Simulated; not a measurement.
## BP (F-43m): V_B, q = −3

Wanted: the geometry of V_B at charge −3 in BP (F-43m), and the states that it brings. We take a cell of 54 host atoms with 1 B taken out.

Main program and level: unnamed code; plane-wave PAW DFT, r2SCAN; relaxation and single points of a defect supercell at fixed charge in a uniform background.

### 1. Starting point

The cell holds 53 atoms: 26 B and 27 P. Its edges and angles: a = 9.479 Å, b = 9.479 Å, c = 9.479 Å, α = 60.0°, β = 60.0°, γ = 60.0°. It derives from BP (space group F-43m). Nearest the centre at fractional (0.667, 0.333, 0.667): P22 at 1.93 Å, P40 at 1.93 Å, P28 at 1.93 Å, P24 at 1.93 Å, B41 at 3.16 Å, B37 at 3.16 Å, B35 at 3.16 Å, B43 at 3.16 Å. The cell carries charge −3.

Coordinates:

```xyz
53
Lattice="0.0000 6.7025 6.7025 6.7025 0.0000 6.7025 6.7025 6.7025 0.0000" Properties=species:S:1:pos:R:3 pbc="T T T"
B     0.0000    0.0000    0.0000
P     3.3512    3.3512    3.3512
B     2.2342    2.2342    0.0000
P     5.5854    5.5854    3.3512
B     4.4683    4.4683    0.0000
P     7.8196    7.8196    3.3512
B     2.2342    0.0000    2.2342
P     5.5854    3.3512    5.5854
B     4.4683    2.2342    2.2342
P     7.8196    5.5854    5.5854
B     6.7025    4.4683    2.2342
P    10.0537    7.8196    5.5854
B     4.4683    0.0000    4.4683
P     7.8196    3.3512    7.8196
B     6.7025    2.2342    4.4683
P    10.0537    5.5854    7.8196
B     8.9367    4.4683    4.4683
P    12.2879    7.8196    7.8196
B     0.0000    2.2342    2.2342
P     3.3512    5.5854    5.5854
B     2.2342    4.4683    2.2342
P     5.5854    7.8196    5.5854
B     4.4683    6.7025    2.2342
P     7.8196   10.0537    5.5854
B     2.2342    2.2342    4.4683
P     5.5854    5.5854    7.8196
B     4.4683    4.4683    4.4683
P     7.8196    7.8196    7.8196
B     6.7025    6.7025    4.4683
P    10.0537   10.0537    7.8196
B     4.4683    2.2342    6.7025
P     7.8196    5.5854   10.0537
B     6.7025    4.4683    6.7025
P    10.0537    7.8196   10.0537
B     8.9367    6.7025    6.7025
P    12.2879   10.0537   10.0537
B     0.0000    4.4683    4.4683
P     3.3512    7.8196    7.8196
B     2.2342    6.7025    4.4683
P     5.5854   10.0537    7.8196
B     4.4683    8.9367    4.4683
P     7.8196   12.2879    7.8196
B     2.2342    4.4683    6.7025
P     5.5854    7.8196   10.0537
B     4.4683    6.7025    6.7025
P     7.8196   10.0537   10.0537
P    10.0537   12.2879   10.0537
B     4.4683    4.4683    8.9367
P     7.8196    7.8196   12.2879
B     6.7025    6.7025    8.9367
P    10.0537   10.0537   12.2879
B     8.9367    8.9367    8.9367
P    12.2879   12.2879   12.2879
```

Screening for the image-charge correction: ε∞ = 9.31, ε0 = 9.42, computed on the host (DFPT, PBEsol, on the r2SCAN cell), and a cell off the functional's own equilibrium shifts the ionic part.

The relaxed host is scaled by −1.5 % along all axes; the dielectric constants are those of the unstrained host.

The cell's shortest repeat is 9.5 Å.

Spin is on, and the cell's moment is fixed at 2 μB.

### 2. Relaxing the atoms, r2SCAN

Random displacements of about 0.05 Å break the site symmetry at the start, so that the relaxation can reach a distorted minimum if there is one. Forces are taken on a 2×2×2 shifted mesh. The cell holds 3 electrons more than the neutral one, with a uniform background that keeps it neutral on the whole. The moment is locked at 2 μB to get this spin state; other moments, where tried, are runs of their own.

The input, qm3_M2.relax/input.yaml:

```yaml
crystal:
  lattice:
    - [0.0, 2.23416263, 2.23416263]
    - [2.23416263, 0.0, 2.23416263]
    - [2.23416263, 2.23416263, 0.0]
  atoms:
    - { symbol: B, position: [0.0, 0.0, 0.0] }
    - { symbol: P, position: [0.75, 0.75, 0.75] }
  supercell: [3, 3, 3]
  defects: [{ vacancy: 46 }]
total_charge: -3
basis:
  ecutwfc: 500
  xc_grid: 2
hamiltonian:
  xc: r2scan
  pseudopotentials: { kind: paw, paw: { folder: soft_1 } }
kpoints:
  mp_grid: { grid: [2, 2, 2], shift: [0.5, 0.5, 0.5] }
magnetization:
  spin_polarized: true
  initial_magnetization: 2
  spin_locking: { lock_magnetization: hard }
scf:
  occupations: { method: fixed }
  max_iter: 80
output:
  forces: true
  charged_corrections: { epsilon: 9.31, static_epsilon: 9.42 }
relax:
  f_tol: 0.02
  max_steps: 80
  random_displacement: { amplitude: 0.05, seed: 8802 }
checkpoint:
  write: "../qm3_M2.relax.run"
  compress: false
  write_wavefunctions: true
  write_every: 100000
```

Started as:

```console
> dft run input.yaml --threads 8 --pin off --max-ram 15073MiB --backend cpu --events-out ev --progress --plain --runs-dir out
```

Numbers of over 12 decimals in the logs are rounded to 6 here.

What it wrote:

```text
[... repeated set-up lines and file paths are left out, and long positions are rounded to six places ...]
Warning: This run holds its total moment fixed (magnetization.spin_locking.lock_magnetization: hard) and mixes its density by anderson or broyden (scf.mixing.algorithm, typed or taken by auto). [...]
Engine: dft, x86_64-unknown-linux-gnu
Pseudopotentials: kind: paw
Pseudopotential: B, paw, valence charge 3, recommended cutoff 500 eV (meta_gga), soft_1/B.paw
Pseudopotential: P, paw, valence charge 5, recommended cutoff 500 eV (meta_gga), soft_1/P.paw
Functional definition: r2SCAN
  parameter k0 = 0.174
  parameter k1 = 0.065
  parameter a1 = 4.9479
  exchange = r2scan_x(k0 = k0, k1 = k1, a1 = a1)
  correlation = r2scan_c
Crystal: 53 atoms, lattice volume = 602.196 Å³
Basis set: ecut = 500 eV, 15353 PW (Γ), exchange–correlation on 144×144×144 points (8 copies of the dense FFT grid, shifted against one another)
Bands: 162, of which v1, the nominal top of the filled ones, is band 108 counted from 1 (107 counted from 0)
Symmetry: 1 space group operations
k-points: 4 of 8 (time reversal used)
Non-local potential: B, projectors of the file, l = 0: 2, l = 1: 2, l = 2: 1
Non-local potential: P, projectors of the file, l = 0: 2, l = 1: 2, l = 2: 1
PAW form: soft (Blöchl's): semilocal exchange-correlation on the pseudo side does not see the compensation charge
PAW frozen core: B, regenerated for the run's functional (the file was generated under x = pbe(κ = 0.804, μ = 0.219515), c = pbe(β = 0.066725))
PAW frozen core: P, regenerated for the run's functional (the file was generated under x = pbe(κ = 0.804, μ = 0.219515), c = pbe(β = 0.066725))
PAW one-centre angular grid: B, 302 points (default); XC on 223 of its mesh's 2233 points in the sphere
PAW one-centre angular grid: P, 302 points (default); XC on 160 Gauss nodes
Initial density: superposition of atomic densities (chi_scale 0.1, normalization cell)
Starting moments: Σ|m| = 2 μB on 53 of 53 sites
Initial wavefunctions: pseudopotential atomic-orbital guess
Functional: x = r2scan, c = r2scan; τ floored in thin density (d = 2e-4 eV/Å³)
SCF iter   1: F=—  HF=-24565.900512 eV  |F-HF|=—  |Δ(HF+E_count)|=         —  Δρ=4.46e-2 (↑4.40e-2 ↓4.46e-2)  dr2=5.11e1  dr2_τ=1.61e0  dr2_m=3.78e-2  M=2.000 μB ∫|m|=2.000 μB  β_m=1.20  ethr=3.10e-3  ⟨swp⟩=6.4  Hψ=4658  notcnv=0  defer=388
preconditioner: auto → Resta (q_TF=auto, 2.300 Å⁻¹)  ε∞=4.5  [insulator: Δε(μ)=0.046 eV  Ē_g=11.927 eV  n_scr=136 (ndim 8)  ℏωp=22.2 eV  f_vac=0.000  ε∞_Penn≈4.5]
spin=Collinear: Resta preconditioning applied to the charge; magnetization (m = ρ↑ − ρ↓) channel mixes plain (no charge-response kernel on spin).
SCF iter   2: F=—  HF=-24559.515637 eV  |F-HF|=—  |Δ(HF+E_count)|=    6.38e0  Δρ=3.05e-2 (↑3.04e-2 ↓3.05e-2)  dr2=2.29e1  dr2_τ=4.98e-2  dr2_m=9.32e-4  M=2.000 μB ∫|m|=2.007 μB  β_m=1.20  ethr=3.10e-3  ⟨swp⟩=2.0  Hψ=2150  notcnv=0  defer=397  κ⁻¹=1.0e0(r=1)
SCF iter   3: F=—  HF=-24555.797351 eV  |F-HF|=—  |Δ(HF+E_count)|=    3.72e0  Δρ=1.06e-2 (↑1.05e-2 ↓1.06e-2)  dr2=2.43e0  dr2_τ=1.06e-2  dr2_m=1.23e-3  M=2.000 μB ∫|m|=2.038 μB  β_m=1.20  ethr=3.10e-3  ⟨swp⟩=2.4  Hψ=1844  notcnv=0  defer=406  κ⁻¹=6.6e-2(r=2)
SCF iter   4: F=—  HF=-24555.702216 eV  |F-HF|=—  |Δ(HF+E_count)|=   9.51e-2  Δρ=5.32e-3 (↑5.27e-3 ↓5.32e-3)  dr2=6.84e-1  dr2_τ=2.29e-3  dr2_m=4.15e-4  M=2.000 μB ∫|m|=2.027 μB  β_m=1.20  ethr=1.13e-3  ⟨swp⟩=3.0  Hψ=1806  notcnv=0  defer=409  κ⁻¹=6.1e-3(r=3)
SCF iter   5: F=—  HF=-24555.669837 eV  |F-HF|=—  |Δ(HF+E_count)|=   3.24e-2  Δρ=1.07e-3 (↑1.04e-3 ↓1.07e-3)  dr2=2.39e-2  dr2_τ=3.95e-4  dr2_m=5.34e-4  M=2.000 μB ∫|m|=2.017 μB  β_m=1.20  ethr=3.17e-4  ⟨swp⟩=3.2  Hψ=1864  notcnv=0  defer=411  κ⁻¹=2.3e-4(r=4)
SCF iter   6: F=—  HF=-24555.674495 eV  |F-HF|=—  |Δ(HF+E_count)|=   4.66e-3  Δρ=7.04e-4 (↑7.04e-4 ↓6.99e-4)  dr2=7.69e-3  dr2_τ=1.63e-4  dr2_m=2.41e-4  M=2.000 μB ∫|m|=2.022 μB  β_m=1.20  ethr=1.11e-5  ⟨swp⟩=3.5  Hψ=1635  notcnv=0  defer=416  κ⁻¹=1.4e-4(r=5)
SCF iter   7: F=—  HF=-24555.677480 eV  |F-HF|=—  |Δ(HF+E_count)|=   2.98e-3  Δρ=7.34e-4 (↑4.73e-4 ↓7.34e-4)  dr2=9.34e-3  dr2_τ=1.03e-4  dr2_m=4.13e-4  M=2.000 μB ∫|m|=2.021 μB  β_m=1.20  ethr=3.56e-6  ⟨swp⟩=2.1  Hψ=1722  notcnv=0  defer=416  κ⁻¹=2.7e-5(r=6)
SCF iter   8: F=—  HF=-24555.677743 eV  |F-HF|=—  |Δ(HF+E_count)|=   2.63e-4  Δρ=6.29e-4 (↑4.69e-4 ↓6.29e-4)  dr2=6.86e-3  dr2_τ=9.17e-5  dr2_m=1.97e-4  M=2.000 μB ∫|m|=2.021 μB  β_m=1.20  ethr=3.56e-6  ⟨swp⟩=2.0  Hψ=1020  notcnv=0  defer=416  κ⁻¹=4.4e-6(r=7)
SCF iter   9: F=—  HF=-24555.678204 eV  |F-HF|=—  |Δ(HF+E_count)|=   4.60e-4  Δρ=5.27e-4 (↑2.49e-4 ↓5.27e-4)  dr2=4.39e-3  dr2_τ=4.33e-5  dr2_m=4.15e-4  M=2.000 μB ∫|m|=2.023 μB  β_m=1.20  ethr=3.18e-6  ⟨swp⟩=3.5  Hψ=1974  notcnv=0  defer=416  κ⁻¹=1.1e-6(r=8)
SCF iter  10: F=—  HF=-24555.679059 eV  |F-HF|=—  |Δ(HF+E_count)|=   8.56e-4  Δρ=2.06e-4 (↑1.21e-4 ↓2.06e-4)  dr2=6.97e-4  dr2_τ=6.16e-6  dr2_m=6.77e-5  M=2.000 μB ∫|m|=2.022 μB  β_m=1.20  ethr=2.03e-6  ⟨swp⟩=2.5  Hψ=1775  notcnv=0  defer=416  κ⁻¹=9.8e-7(r=8)
SCF iter  11: F=—  HF=-24555.679250 eV  |F-HF|=—  |Δ(HF+E_count)|=   1.91e-4  Δρ=1.21e-4 (↑8.07e-5 ↓1.21e-4)  dr2=2.65e-4  dr2_τ=1.91e-6  dr2_m=1.43e-5  M=2.000 μB ∫|m|=2.022 μB  β_m=1.20  ethr=3.23e-7  ⟨swp⟩=2.9  Hψ=1840  notcnv=0  defer=416  κ⁻¹=1.0e-5(r=8)
SCF iter  12: F=—  HF=-24555.679278 eV  |F-HF|=—  |Δ(HF+E_count)|=   2.75e-5  Δρ=7.27e-5 (↑5.62e-5 ↓7.27e-5)  dr2=8.76e-5  dr2_τ=8.72e-7  dr2_m=4.64e-6  M=2.000 μB ∫|m|=2.022 μB  β_m=1.20  ethr=1.22e-7  ⟨swp⟩=2.5  Hψ=1638  notcnv=0  defer=416  κ⁻¹=1.6e-5(r=8)
SCF iter  13: F=—  HF=-24555.679304 eV  |F-HF|=—  |Δ(HF+E_count)|=   2.57e-5  Δρ=2.30e-5 (↑1.60e-5 ↓2.30e-5)  dr2=9.46e-6  dr2_τ=9.83e-8  dr2_m=9.87e-7  M=2.000 μB ∫|m|=2.022 μB  β_m=1.20  ethr=4.63e-9  ⟨swp⟩=3.9  Hψ=4633  notcnv=0  κ⁻¹=1.2e-4(r=8)
SCF iter  14: F=—  HF=-24555.679306 eV  |F-HF|=—  |Δ(HF+E_count)|=   2.83e-6  Δρ=1.01e-5 (↑6.68e-6 ↓1.01e-5)  dr2=1.82e-6  dr2_τ=2.71e-8  dr2_m=1.20e-7  M=2.000 μB ∫|m|=2.022 μB  β_m=1.20  ethr=4.38e-9  ⟨swp⟩=5.0  Hψ=3468  notcnv=0  κ⁻¹=3.9e-5(r=8)
SCF iter  15: F=-24555.679306 eV  HF=-24555.679306 eV  |F-HF|=2.14e-7  |Δ(HF+E_count)|=   2.20e-8  Δρ=4.34e-6 (↑3.19e-6 ↓4.34e-6)  dr2=3.15e-7  dr2_τ=1.03e-8  dr2_m=1.72e-8  M=2.000 μB ∫|m|=2.022 μB  ethr=8.41e-10  ⟨swp⟩=4.5  Hψ=3056  notcnv=0
SCF 1 converged in 15 iterations: F = -24555.679306 eV  dr2 = 3.15e-7
  greatest PAW one-centre occupation: 0.792 electrons in one spin orbital (limit 2), on the P atom at site 39 (counted from 0), in its partial waves of l = 0
[...]
SCF iter   6: F=—  HF=-24557.311405 eV  |F-HF|=—  |Δ(HF+E_count)|=   8.15e-8  Δρ=8.48e-6 (↑5.62e-6 ↓8.48e-6)  dr2=1.03e-6  dr2_τ=1.01e-8  dr2_m=1.59e-7  M=2.000 μB ∫|m|=2.019 μB  β_m=1.20  ethr=4.20e-9  ⟨swp⟩=2.8  Hψ=1726  notcnv=0  defer=410  κ⁻¹=6.3e-4(r=5)
SCF iter   7: F=—  HF=-24557.311406 eV  |F-HF|=—  |Δ(HF+E_count)|=   5.35e-7  Δρ=5.03e-6 (↑3.22e-6 ↓5.03e-6)  dr2=4.58e-7  dr2_τ=3.12e-9  dr2_m=3.87e-8  M=2.000 μB ∫|m|=2.019 μB  β_m=1.20  ethr=4.75e-10  ⟨swp⟩=3.0  Hψ=1811  notcnv=0  defer=410  κ⁻¹=5.5e-4(r=6)
SCF iter   8: F=—  HF=-24557.311406 eV  |F-HF|=—  |Δ(HF+E_count)|=   8.51e-8  Δρ=2.22e-6 (↑2.02e-6 ↓2.22e-6)  dr2=8.59e-8  dr2_τ=3.42e-10  dr2_m=2.83e-9  M=2.000 μB ∫|m|=2.019 μB  β_m=1.20  ethr=4.63e-11  ⟨swp⟩=3.2  Hψ=4348  notcnv=0  κ⁻¹=1.9e-4(r=7)
SCF iter   9: F=—  HF=-24557.311406 eV  |F-HF|=—  |Δ(HF+E_count)|=   4.09e-8  Δρ=1.02e-6 (↑1.02e-6 ↓1.02e-6)  dr2=1.86e-8  dr2_τ=1.09e-10  dr2_m=1.45e-9  M=2.000 μB ∫|m|=2.019 μB  β_m=1.20  ethr=3.98e-11  ⟨swp⟩=4.9  Hψ=3482  notcnv=0  κ⁻¹=5.8e-5(r=8)
SCF iter  10: F=—  HF=-24557.311406 eV  |F-HF|=—  |Δ(HF+E_count)|=   9.76e-9  Δρ=4.94e-7 (↑4.20e-7 ↓4.94e-7)  dr2=4.04e-9  dr2_τ=2.16e-11  dr2_m=2.75e-10  M=2.000 μB ∫|m|=2.019 μB  β_m=1.20  ethr=8.62e-12  ⟨swp⟩=4.0  Hψ=2937  notcnv=0  κ⁻¹=2.4e-5(r=8)
SCF iter  11: F=-24557.311406 eV  HF=-24557.311406 eV  |F-HF|=1.82e-11  |Δ(HF+E_count)|=   1.83e-9  Δρ=2.41e-7 (↑2.41e-7 ↓2.33e-7)  dr2=1.02e-9  dr2_τ=4.64e-12  dr2_m=4.37e-11  M=2.000 μB ∫|m|=2.019 μB  ethr=1.87e-12  ⟨swp⟩=3.4  Hψ=2551  notcnv=0
SCF 6 converged in 11 iterations: F = -24557.311406 eV  dr2 = 1.02e-9
relax step   6: F+E_penalty+E_count = -24557.31140575 eV  Δ(F+E_penalty+E_count) = -4.111e-4 eV  max|allowed force component| = 1.996e-2 eV/Å  Δτ_max = 0.0041 Å  (11 SCF iters, accepted)
NSCF: frozen V_eff on 4 k-points
the band table was solved once a step of the walk had ended and its energy, with any forces and stress, was formed, with the checks that follow a solve (7828 applications of the Hamiltonian). They found nothing against the state; [...]
iter 1 solved again at ethr=1.00e-12 eV; its pass at ethr=3.10e-3 eV (dr2=1.02e-9 eV) is discarded
SCF iter   1: F=—  HF=-24557.311406 eV  |F-HF|=—  |Δ(HF+E_count)|=         —  Δρ=2.40e-7 (↑2.40e-7 ↓2.34e-7)  dr2=1.01e-9  dr2_τ=4.66e-12  dr2_m=4.46e-11  M=2.000 μB ∫|m|=2.019 μB  β_m=1.20  ethr=1.00e-12  ⟨swp⟩=2.8  Hψ=4492  notcnv=0
SCF iter   2: F=-24557.311406 eV  HF=-24557.311406 eV  |F-HF|=6.55e-11  |Δ(HF+E_count)|=  1.96e-10  Δρ=1.79e-7 (↑1.79e-7 ↓1.68e-7)  dr2=6.42e-10  dr2_τ=2.25e-12  dr2_m=7.04e-12  M=2.000 μB ∫|m|=2.019 μB  ethr=1.00e-12  ⟨swp⟩=2.0  Hψ=2192  notcnv=0
SCF 7 converged in 2 iterations: F = -24557.311406 eV  dr2 = 6.42e-10
NSCF: frozen V_eff on 4 k-points
the band table was solved once a step of the walk had ended and its energy, with any forces and stress, was formed, with the checks that follow a solve (4786 applications of the Hamiltonian). They found nothing against the state; [...]
SCF converged after 2 iterations
Stability not checked: this state was not tested for a lower state beside it, because the mixer in use, unlike msr1, does not test its closes by its own steps (another_mixer; see scf.mixing.algorithm and scf.lower_state_search)
Magnetization: 2.0000 μB (109.0000 up, 107.0000 down)
Absolute magnetization: 2.0202 μB (∫|ρ↑−ρ↓|, with the PAW one-centre terms)
Spin contamination: 0.0047 ħ² per cell (⟨S²⟩ above its minimum at these occupations)
Per-site moments (μB) at R_I (Å): [(0.00592709, 0.798173), (0.017881, 0.797404), (0.00716097, 0.798764), [... 50 left out ...]
Free energy (F): -24557.311406 eV
Harris-Foulkes:  -24557.311406 eV  (|F-HF|=6.55e-11)
Internal energy: -24557.311406 eV  (E = F + TS)
E sigma→0 (E₀):  -24557.311406 eV
Fermi energy:    11.054062 (↑ 11.389192, ↓ 10.718931) eV
--- Per-component energies (eV) ---
  E_band       = 599.200903
  E_kinetic    = 3313.789806
  E_local      = -1562.924096  (includes V_loc(G=0)·N_el)
  E_nonlocal   = 1057.248513
  E_hartree    = 452.711650
  E_xc         = -2757.726187
  E_vxc        = -2971.311045  (∫ρ·V_xc dr)
  E_paw        = -17357.538171  (= ΣΔE_a)
  E_vpaw       = -278.314248  (= ΣTr[D̂ρ^β])
  E_aug_tail   = 0.000007  (compensation charges beyond the density's cutoff)
  E_vtau       = 135.288674  (kinetic-family band-sum trace: ∫τ·v_τ [+ j·A + Jᵃ·Aᵃ] dr)
  E_ewald      = -7699.940689
  E_core_change = -2.932238  (= ΣΔE_core)
  E_smearing   = -0.000000  (= −TS)
  E_closure    = 0.000000  (closes the sum)
  E_deformation_potential = -50.323501  (in the stress; not in F)
  Σ components = -24557.311406   (vs F -24557.311406, Δ=0.00e0)
--- Forces (eV/Å), atoms counted from 1 ---
  atom   1  B      0.00123114     0.00062901     0.00012517
  atom   2  P     -0.00451278    -0.00229598    -0.00353982
  [... 2 atoms left out ...]
  atom   5  B     -0.00321872     0.00998020    -0.00577643
  [... 5 atoms left out ...]
  atom  11  B      0.00544547    -0.00015988    -0.00676055
  [... 10 atoms left out ...]
  atom  22  P     -0.00497997     0.01037283    -0.01705210
  [... 1 atom left out ...]
  atom  24  P     -0.00792038     0.00956438    -0.00813071
  atom  25  B      0.00458805     0.00174608    -0.00199216
  [... 2 atoms left out ...]
  atom  28  P     -0.00709729    -0.00121677     0.00722175
  [... 6 atoms left out ...]
  atom  35  B      0.01012258    -0.00537866    -0.00146532
  [... 4 atoms left out ...]
  atom  40  P     -0.00490794    -0.00452626     0.00254330
  [... 2 atoms left out ...]
  atom  43  B      0.00177593    -0.00802850     0.00580665
  [... 8 atoms left out ...]
  atom  52  B      0.00196710     0.00110710     0.01322866
  [... 1 atom left out ...]
  max |Σ_I F_I| component: 2.15e-3 eV/Å
--- Charged-cell corrections in eV (Makov–Payne, q = -3.000 e, ε = 9.420) ---
  F (periodic)     = -24557.311406  (uncorrected; the corrections below are reported, never added to it)
  E_corr1          = +2.352738  (monopole, q²α_M/2εL)
  F Makov-Payne    = -24554.958667  (F + E_corr1; no measured alignment; for a localised charge, not one spread in a band: unchecked)
  no potential alignment in this run, which stands beside a crystal: run the host's input off dft write-host-input, and read the two finished runs by dft place-levels (neither reads a slab, a wire or a sheet, whose cell leaves a vacuum)
--- Band table (eV; the first three rows and the last of 8) ---
  k-point 0 ↑: bands = ["-6.9259", "-5.8579", "-5.2043", "-5.2021", [... 154 left out ...] "16.0470", "16.2572", "16.2662", "16.3373"]
  k-point 1 ↑: bands = ["-6.5842", "-6.1971", "-5.8647", "-5.5250", [... 154 left out ...] "16.1469", "16.2585", "16.3351", "16.4249"]
  [... further k-points left out ...]
--- Relaxed structure (6 steps of the walk, 5 accepted, 0 SCFs on fresh bases) ---
  F+E_penalty+E_count = -24557.31140575 eV   max|allowed force component| = 1.996e-2 eV/Å
  atoms:
    - { symbol: B, position: [0.000237, 0.000387, -0.000233] }
    - { symbol: P, position: [0.250093, 0.249619, 0.249706] }
    [... 2 atoms left out ...]
    - { symbol: B, position: [-0.002170, 0.004853, 0.665598] }
    [... 5 atoms left out ...]
    - { symbol: B, position: [0.001144, 0.332298, 0.665081] }
    [... 10 atoms left out ...]
    - { symbol: P, position: [0.587444, 0.252894, 0.588372] }
    [... 1 atom left out ...]
    - { symbol: P, position: [0.587533, 0.253163, 0.906281] }
    - { symbol: B, position: [0.336931, 0.330982, -4.030152998646397e-5] }
    [... 2 atoms left out ...]
    - { symbol: P, position: [0.591780, 0.570429, 0.587064] }
    [... 6 atoms left out ...]
    - { symbol: B, position: [0.338951, 0.663267, 0.665911] }
    [... 4 atoms left out ...]
    - { symbol: P, position: [0.905225, 0.257622, 0.586492] }
    [... 2 atoms left out ...]
    - { symbol: B, position: [0.665702, 0.330846, 0.000540] }
    [... 8 atoms left out ...]
    - { symbol: B, position: [0.666608, 0.666382, 0.665386] }
    [... 1 atom left out ...]
```

Wall time 3.7 min (8 threads of Intel Xeon Platinum 8375C at 2.90GHz (Ice Lake), shared host); peak memory 5.3 GiB.

Relaxation path:

| step | energy less that of the first step (eV) | largest force component (eV/Å) |
| --- | --- | --- |
| 1 | 0.0000 | 1.6534 |
| 2 | -1.2807 | 0.8465 |
| 3 | -1.6277 | 0.0739 |
| 4 | -1.6096 | 0.2374 |
| 5 | -1.6317 | 0.0257 |
| 6 | -1.6321 | 0.0200 |

Relaxation step 4 was tried and not accepted.

The atoms that moved most (Å, from the sites as typed, ahead of the random displacement, the mean shift of all atoms taken out):

| atom | dx | dy | dz | length |
| --- | --- | --- | --- | --- |
| P28 | -0.059 | 0.076 | -0.031 | 0.101 |
| P40 | 0.075 | -0.061 | -0.027 | 0.101 |
| P22 | 0.056 | 0.056 | 0.046 | 0.091 |
| P24 | -0.046 | -0.047 | 0.048 | 0.081 |
| B5 | 0.028 | -0.027 | 0.017 | 0.043 |
| B35 | -0.025 | 0.027 | 0.013 | 0.039 |
| B45 | 0.011 | 0.010 | -0.034 | 0.037 |
| B41 | 0.009 | -0.030 | 0.005 | 0.032 |

The largest force component ends at 0.0200 eV/Å, within the tolerance of 0.02 eV/Å. The energy fell by 1.63 eV, counted from the randomly displaced start.

Neighbours of the ideal centre at the end:

| atom | distance (Å) |
| --- | --- |
| P28 | 1.835 |
| P22 | 1.842 |
| P40 | 1.847 |
| P24 | 1.854 |
| B35 | 3.117 |
| B5 | 3.126 |
| B50 | 3.134 |
| B25 | 3.142 |
| B45 | 3.143 |
| B9 | 3.144 |
| B29 | 3.146 |
| B43 | 3.148 |
| B37 | 3.149 |
| B52 | 3.151 |
| B41 | 3.151 |
| B11 | 3.158 |

(Part 1 of 2 ends here.)

[Logs are printed without paths, hosts, clocks, repeated set-up lines and the standing remarks that a program may print on its own settings, such as how far it seeks lower states.]

[Hosts, paths, dates, database ids (printed as entryN), source tags and the programs' standing remarks are cut or masked in the printed files.]

[A defect's name tells the site on which it was built; relaxed atoms can leave that site.]

[For some hosts the program warned that the k-mesh of the response run may be too coarse for force constants and the static dielectric constant; such warnings are not shown here.]
